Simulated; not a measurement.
# Charge state 0 of F_O in Al2O3 (R-3c), part 2 of 2

One charge state (0) of a substitutional impurity in Al2O3 (R-3c), run in a cell of 80 host atoms with 1 O taken out and 1 F put in.

Plane-wave PAW DFT, PBEsol; relaxation and single points of a defect supercell.

So far: The starting structure; Relaxation, PBEsol.

### Step 3. Single point

Level of this step: plane-wave PAW DFT, PBEsol; single point of a neutral defect supercell on the structure relaxed with PBEsol.

This run also reports how far each state near the gap is spread, and the spin density at the nuclei.

Contents of q0_M1.point/input.yaml:

```yaml
crystal:
  checkpoint: "../q0_M1.relax.run"
  host: checkpoint
basis:
  ecutwfc: 420
  xc_grid: 2
hamiltonian:
  xc: pbesol
kpoints:
  mp_grid: { grid: [1, 1, 1], shift: [0.25, 0.25, 0.25] }
magnetization:
  spin_polarized: true
  initial_magnetization: 1
  spin_locking: { lock_magnetization: hard }
scf:
  occupations: { method: fixed }
  max_iter: 60
output:
  forces: true
  eigenvalues: true
  charged_corrections:
    epsilon: [3.3, 3.3, 3.26]
    static_epsilon: [9.72, 9.72, 11.81]
    defect_position: [0.625, 0.278073, 0.471927]
  eigenstates: { localisation: true }
  populations: true
  efg: {}
  band_densities: [{ bands: [v1, v1] }, { bands: [c1, c1] }]
  write_density: true
  write_potential: true
  volumetric_format: npy
  elf: true
checkpoint:
  read: "../q0_M1.relax.run"
  write: "../q0_M1.point.run"
  compress: false
  write_wavefunctions: false
  write_every: 100000
```

Started as:

```
dft run input.yaml --threads 2 --pin off --max-ram 3768MiB --backend cpu --events-out ev --progress --plain --runs-dir out
```

Numbers of over 12 decimals in the logs are rounded to 6 here.

Log:

```text
[...]
Warning: at least one further symmetry operation maps every atom of the structure, as the run holds it, onto an atom to within 2.45e-5 (fractional), and is not used: no operation is sought that the atoms, as the run holds them, miss by more than 2.00e-5, [...]
crystal.checkpoint: the structure is that of <dir>, a `relax` run, at its step 6: its result, under pbesol at a charge of 0 e; 80 atoms read, 0 with a starting moment; crystal.structure_sha256 for this input is
[...]
Crystal: 80 atoms, lattice volume = 684.980 Å³
Basis set: ecut = 420 eV, 13367 PW (Γ), exchange–correlation on 144×144×144 points (8 copies of the dense FFT grid, shifted against one another)
Bands: 273, of which v1, the nominal top of the filled ones, is band 193 counted from 1 (192 counted from 0)
Symmetry: 1 space group operations
[...]
k-points: 1
[...]
Starting moments: Σ|m| = 1 μB on 80 of 80 sites; this step starts from the density that it was given
[...]
SCF iter   1: F=—  HF=-44066.104389 eV  |F-HF|=—  |Δ(HF+E_count)|=         —  Δρ=6.89e-7 (↑6.89e-7 ↓6.63e-7)  dr2=1.00e-8  dr2_m=9.02e-11  M=1.000 μB ∫|m|=1.021 μB  β_m=0.30  ethr=8.33e-12  ⟨swp⟩=3.5  Hψ=1293  notcnv=0
[...]
SCF iter   2: F=-44066.104389 eV  HF=-44066.104389 eV  |F-HF|=5.82e-11  |Δ(HF+E_count)|=  1.46e-11  Δρ=4.73e-7 (↑4.72e-7 ↓4.73e-7)  dr2=5.15e-9  dr2_m=5.47e-11  M=1.000 μB ∫|m|=1.021 μB  ethr=2.60e-12  ⟨swp⟩=6.0  Hψ=2146  notcnv=0
SCF 1 converged in 2 iterations: F = -44066.104389 eV  dr2 = 5.15e-9
[...]
SCF converged after 2 iterations
Magnetization: 1.0000 μB (193.0000 up, 192.0000 down)
Absolute magnetization: 1.0208 μB (∫|ρ↑−ρ↓|, with the PAW one-centre terms)
[...]
Per-site moments (μB) at R_I (Å): [(0.00378857, 0.761640), (0.00683951, 0.759549), (0.00358997, 0.766006), [... 77 left out ...]
Free energy (F): -44066.104389 eV
[...]
Internal energy: -44066.104389 eV  (E = F + TS)
E sigma→0 (E₀):  -44066.104389 eV
Fermi energy:    13.684346 (↑ 13.684346, ↓ 7.491544) eV
[...]
--- Forces (eV/Å), atoms counted from 1 ---
  atom   1  Al     0.00022967     0.00120627     0.00142864
  atom   2  Al    -0.00311047     0.00160615    -0.00133858
  [... 13 atoms left out ...]
  atom  16  O      0.00063906     0.00480964     0.00078914
  [... 1 atom left out ...]
  atom  18  O      0.00256316    -0.00078447     0.00168972
  [... 22 atoms left out ...]
  atom  41  Al    -0.00037962     0.00374675     0.00105191
  [... 7 atoms left out ...]
  atom  49  F      0.00168510    -0.00157834     0.00060377
  [... 3 atoms left out ...]
  atom  53  Al    -0.00136075     0.00147683     0.00290607
  atom  54  Al    -0.00049466     0.00170233    -0.00470250
  [... 2 atoms left out ...]
  atom  57  O      0.00204834    -0.00127543    -0.00123139
  atom  58  O     -0.00118568    -0.00237914    -0.00254218
  [... 21 atoms left out ...]
  atom  80  O     -0.00454061     0.00163690     0.00003488
  max |Σ_I F_I| component: 2.35e-6 eV/Å
--- PAW observables at the nuclei: V_zz in 10²¹ V/m², potentials from the cell's mean, atoms counted from 1 ---
  [... 2 lines on atoms farther from the defect left out ...]
  atom   2  Al V_zz =    +2.062581   η = 0.3090   by run symmetry: allowed
            electrostatic potential = -1231.288221 V   contact ρ = 10037.677447 e/Å³   contact ρ_s (e/Å³): all electrons +0.803295, valence +0.815137
  [... 26 lines on atoms farther from the defect left out ...]
  atom  16  O  V_zz =    -3.864157   η = 0.4068   by run symmetry: allowed
[...]
atom  18  O  V_zz =    -4.281498   η = 0.4322   by run symmetry: allowed
[...]
atom  41  Al V_zz =    +2.063318   η = 0.3092   by run symmetry: allowed
[...]
atom  49  F  V_zz =    -6.096577   η = 0.9198   by run symmetry: allowed
[...]
atom  53  Al V_zz =    +1.848237   η = 0.2335   by run symmetry: allowed
[...]
atom  54  Al V_zz =    +1.848977   η = 0.2333   by run symmetry: allowed
[...]
atom  57  O  V_zz =    -3.513282   η = 0.6173   by run symmetry: allowed
[...]
atom  58  O  V_zz =    -4.281234   η = 0.4320   by run symmetry: allowed
[...]
atom  80  O  V_zz =    -3.864389   η = 0.4065   by run symmetry: allowed
[...]
--- Band table (eV) ---
[...]
--- Löwdin populations: 80 sites ---
  site symbol       q [e]    m [muB]
     0     Al      1.7426     0.0182
     1     Al      1.7349     0.0319
  [... 13 atoms left out ...]
    15      O      6.7775     0.0120
  [... 1 atom left out ...]
    17      O      6.7774     0.0117
  [... 22 atoms left out ...]
    40     Al      1.7349     0.0319
  [... 7 atoms left out ...]
    48      F      7.3815     0.0103
  [... 3 atoms left out ...]
    52     Al      1.7315     0.0307
    53     Al      1.7315     0.0308
  [... 2 atoms left out ...]
    56      O      6.7826     0.0098
    57      O      6.7774     0.0117
  [... 21 atoms left out ...]
    79      O      6.7775     0.0120
  spilling = 0.008001 (of n_electrons = 385.000000)
--- Band densities, each state counted as filled ---
  window                                       electrons  max residual (eV)  cut levels
  bands: [v1, v1]                    1.000000 + 1.000000             6.9e-6           0
  bands: [c1, c1]                    1.000000 + 1.000000             3.9e-5           0
```

Run time: 45 s. Hardware: 2 threads of Arm Neoverse V2, shared host; peak memory 2 GiB; 88 s of CPU time.

From eigenstates.tsv, first k-point; energies on the run's zero. The participation number counts the atoms that a state is spread over, of 80; bands count from 0.

```csv
spin,band,energy (eV),occupation,participation,largest share on,share
down,186,7.280,1.00,32.9,O48,0.07
down,187,7.288,1.00,36.1,O27,0.07
down,188,7.322,1.00,43.2,O19,0.04
down,189,7.337,1.00,34.5,O67,0.05
down,190,7.487,1.00,47.6,O10,0.04
down,191,7.492,1.00,46.8,O28,0.03
down,192,13.742,0.00,74.4,F49,0.03
down,193,15.206,0.00,66.8,F49,0.05
down,194,15.979,0.00,33.5,F49,0.11
down,195,16.424,0.00,66.7,Al54,0.03
down,196,16.512,0.00,71.2,Al53,0.03
up,187,7.275,1.00,35.9,O27,0.07
up,188,7.310,1.00,43.4,O19,0.04
up,189,7.324,1.00,34.6,O67,0.05
up,190,7.476,1.00,47.4,O10,0.04
up,191,7.481,1.00,46.8,O28,0.03
up,192,13.684,1.00,73.4,F49,0.04
up,193,15.143,0.00,64.9,F49,0.05
up,194,15.904,0.00,34.4,F49,0.11
up,195,16.372,0.00,65.4,Al54,0.03
up,196,16.464,0.00,72.0,Al53,0.03
up,197,16.517,0.00,64.0,Al54,0.04
```

Under PBEsol at one point at (¼, ¼, ¼), the highest filled state is spin up, spread over 73 of 80 atoms, and the lowest empty one, 0.06 eV above it, is spin down, spread over 74 of 80 atoms.

Valence electrons by atom (Löwdin), nearest atoms first, with the excess over far atoms of the same element, which can also hold differences between inequivalent host sites (the log counts sites from 0):

```csv
atom,distance from the centre (Å),electrons,excess
F49,0.14,7.381,-
Al2,2.00,1.735,-0.010
Al41,2.01,1.735,-0.010
Al53,2.08,1.731,-0.013
Al54,2.09,1.731,-0.013
O16,2.47,6.778,-0.004
O80,2.48,6.778,-0.004
O18,2.60,6.777,-0.004
```

The atoms' spheres hold 0.41 of the 1 μB, none over 0.01 μB.

Contact couplings A = (2/3) μ0 ge μB gN μN ρs / (2S h), for each element's most abundant magnetic isotope:

```csv
atom,isotope,distance from the centre (Å),contact spin density (e/Å³),A (MHz)
F49,19F,0.14,1.75,1092.2
Al54,27Al,2.09,0.822,141.9
Al53,27Al,2.08,0.821,141.8
Al41,27Al,2.01,0.804,138.8
Al2,27Al,2.00,0.803,138.8
Al71,27Al,4.18,0.606,104.6
Al32,27Al,4.18,0.606,104.6
O80,17O,2.48,0.979,-87.9
O16,17O,2.47,0.979,-87.9
Al13,27Al,4.34,0.506,87.5
```

Spin density in the ac plane at fractional y = 0.278, through the centre, with atoms of Al and O and F within 0.45 Å of it.

Ten even steps from '_' (-0.02 × 1e-2 e/Å³) to '@' (3.90 × 1e-2 e/Å³), each cell a mean:
```
____..--==..______________________::==::__________________
______..::..________________________....__________________
__________________________________________________________
__________________________________________________________
__________________________________________________________
__________________________________________________________
__________________________________________________________
__________________________________________________________
______________________________........____________________
__________________________....____........________________
__________________________....________....________________
____..::..__________....____..____::::____..____....______
____..====__________________..____==@@--__....____________
______..::____________________..____--::____....__________
____________________________________________::..__________
__________________________________________..::..__________
__________________________________________....::..________
__________________________________________........________
__________________________________________________________
__________________________________________________________
__________________________________________________________
__________________________________________________________
__________________________________________________________
______....________________________....____________________
```
Columns run along a (10.3 Å), rows up along c (10.3 Å). Atoms in or near the plane, at fractional coordinates: Al at (0.32, 0.32), O at (0.38, 0.02), O at (0.13, 0.47), Al at (0.33, 0.82), O at (0.38, 0.53), O at (0.13, 0.97), Al at (0.84, 0.31), O at (0.88, 0.03), F at (0.63, 0.46), Al at (0.83, 0.82), O at (0.87, 0.53), O at (0.63, 0.97).

Electrostatic potential energy in the ac plane at fractional y = 0.278, through the centre, with atoms of Al and O and F within 0.45 Å of it. With pseudopotentials it is smooth inside the atoms' cores, unlike the true potential.

Ten even steps from '_' (-27 eV) to '@' (13 eV), each cell a mean:
```
%%##::____::%%%%%%##--::++%%%%%%++______**%%%%%%++::==##%%
%%%%##--__..****++**####%%%%%%%%%%++..__--##**++**##%%%%%%
@@@@@@@@##**##**==++++**%%@@@@@@@@@@%%**####++++++++##%%@@
@@@@@@@@@@@@@@##++++**++**%%@@@@@@@@@@@@@@%%++++**++++##@@
@@@@@@@@@@@@@@%%**++++++++##%%@@@@@@@@@@@@@@##++++++==**%%
%%##%%@@@@@@@@@@%%##++++++##%%%%##%%@@@@@@@@@@%%**++++**%%
%%%%####%%@@@@@@@@@@%%%%##%%%%%%######%%@@@@@@@@@@%%%%%%%%
@@%%##****##@@@@@@@@@@@@@@@@@@@@%%****##%%@@@@@@@@@@@@@@@@
@@@@##**++**%%@@@@@@@@@@@@@@@@@@%%##****##%%@@@@@@@@@@@@@@
@@@@%%##****##%%@@@@@@@@@@@@@@@@@@%%##**##%%@@@@@@@@@@@@@@
@@%%****%%##%%%%%%====##@@@@@@@@%%##%%%%%%%%%%++--**%%@@@@
%%**____::##%%%%%%--__::##%%%%%%==__..**%%%%%%++__..++%%%%
%%##::____::%%%%%%##--::++%%%%%%++______**%%%%%%++::==##%%
%%%%##--__..****++**####%%%%%%%%%%==____::##******####%%%%
@@@@@@@@##**##**==++++**%%@@@@@@@@@@##++**##++====++##%%@@
@@@@@@@@@@@@@@##++****++**%%@@@@@@@@@@@@@@%%**==++++++##%%
%%@@@@@@@@@@@@%%**++++++++##@@@@@@@@@@@@@@@@%%**++++==++%%
%%####@@@@@@@@@@%%##++++++##%%%%##%%@@@@@@@@@@%%**++++++##
%%%%####%%@@@@@@@@@@%%####%%%%%%######%%@@@@@@@@@@%%####%%
@@%%##****##@@@@@@@@@@@@@@@@@@%%##****##%%@@@@@@@@@@@@@@@@
@@@@##**++**%%@@@@@@@@@@@@@@@@@@%%**++++##%%@@@@@@@@@@@@@@
@@@@%%##****##%%@@@@@@@@@@@@@@@@@@%%##****%%@@@@@@@@@@@@@@
@@%%****%%##%%%%%%==++##@@@@@@@@##**##%%##%%%%++--**%%@@@@
%%**..__::##%%%%%%--__::##%%%%%%--__..++%%%%%%**__..++%%%%
```
Columns run along a (10.3 Å; values clipped at the 3rd and 97th percentile), rows up along c (10.3 Å). Atoms in or near the plane, at fractional coordinates: Al at (0.32, 0.32), O at (0.38, 0.02), O at (0.13, 0.47), Al at (0.33, 0.82), O at (0.38, 0.53), O at (0.13, 0.97), Al at (0.84, 0.31), O at (0.88, 0.03), F at (0.63, 0.46), Al at (0.83, 0.82), O at (0.87, 0.53), O at (0.63, 0.97).

Valence density in the ac plane at fractional y = 0.278, through the centre, with atoms of Al and O and F within 0.45 Å of it. It is the smooth field of the valence electrons, not physical close to the nuclei.

Ten steps, logarithmic in the rise over the least value, from '0' (0 e/Å³) to '9' (11 e/Å³), each cell a mean:
```
24788642246653235898532356642
12468753224443213577642234432
11134543111222111245432112222
22111222100112221112221000112
33310001111112333210001111122
34431000011222344421000011222
23442100001122234432000011221
12332110000111112332100000111
11122111111000011222111110000
12221112333210011111123332101
24553212466421124432123565311
35787422467642136875213577532
24788642246653225898522356642
12468753223443113688632234432
11134543111222111246532112222
22111222100112221112221100112
33320001111112333210000111112
34432000011222244421000012222
23443100001121234432000011222
12333210000111112332100000111
11122111110000111221111110001
12221112333110122221123332101
24553212466421235542123565321
35787422467642246875323577532
```
Columns run along a (10.3 Å), rows up along c (10.3 Å). Atoms in or near the plane, at fractional coordinates: Al at (0.32, 0.32), O at (0.38, 0.02), O at (0.13, 0.47), Al at (0.33, 0.82), O at (0.38, 0.53), O at (0.13, 0.97), Al at (0.84, 0.31), O at (0.88, 0.03), F at (0.63, 0.46), Al at (0.83, 0.82), O at (0.87, 0.53), O at (0.63, 0.97).

From the caveats of place-levels on the PBEsol run of this state at one point at (¼, ¼, ¼), each cut to its opening words:

- charge 0 (1 μB): flagged: stability check not made

### Step 4. What came out

* charge: 0
* total moment: 1.00 μB, locked in the input
* energy gained in the first finished relaxation of this state as set up: 4.92 eV, from the randomly displaced start
* largest displacement from the ideal sites: 0.14 Å
* neighbours of F49: Al 1.94, Al 1.94, Al 2.19, Al 2.19, O 2.59, O 2.59, O 2.63, O 2.63 Å
* move of F49 off its site: 0.13 Å
* highest filled state at the first k-point: spin up, spread over 73 of 80 atoms
* lowest empty state at the first k-point: 0.06 eV above it, spin down, spread over 74 of 80 atoms

In words: At charge 0 the cell relaxes by 4.92 eV from its start (a figure that depends in part on that start) in its first finished relaxation; after the last one (PBEsol) atoms stand up to 0.14 Å from the ideal sites; at the first k-point the highest filled state is spread over 73 of 80 atoms and the lowest empty one lies 0.06 eV above it. place-levels (PBEsol) holds charge 0 at 1 μB, and puts (+1/0) at 5.95 eV above the valence top, with a gap of 6.03 eV. The energy fell by 4.920 eV from the randomly displaced start; against the sites as typed, Al2 ends farthest off, by 0.14 Å, once the mean shift is taken out. Under PBEsol the spin or a carrier reads as spread out; as far as it is, those hyperfine couplings shrink as the cell grows and aren't those of a centre alone. Keep in mind: one k-point off the zone centre stands for the whole zone; PBEsol makes the gap too small and tends to spread out bound carriers.

[Logs are printed without paths, hosts, clocks, repeated set-up lines and the standing remarks that a program may print on its own settings, such as how far it seeks lower states.]

[Hosts, paths, dates, database ids (printed as entryN), source tags and the programs' standing remarks are cut or masked in the printed files.]

[A defect's name tells the site on which it was built; relaxed atoms can leave that site.]

[For some hosts the program warned that the k-mesh of the response run may be too coarse for force constants and the static dielectric constant; such warnings are not shown here.]
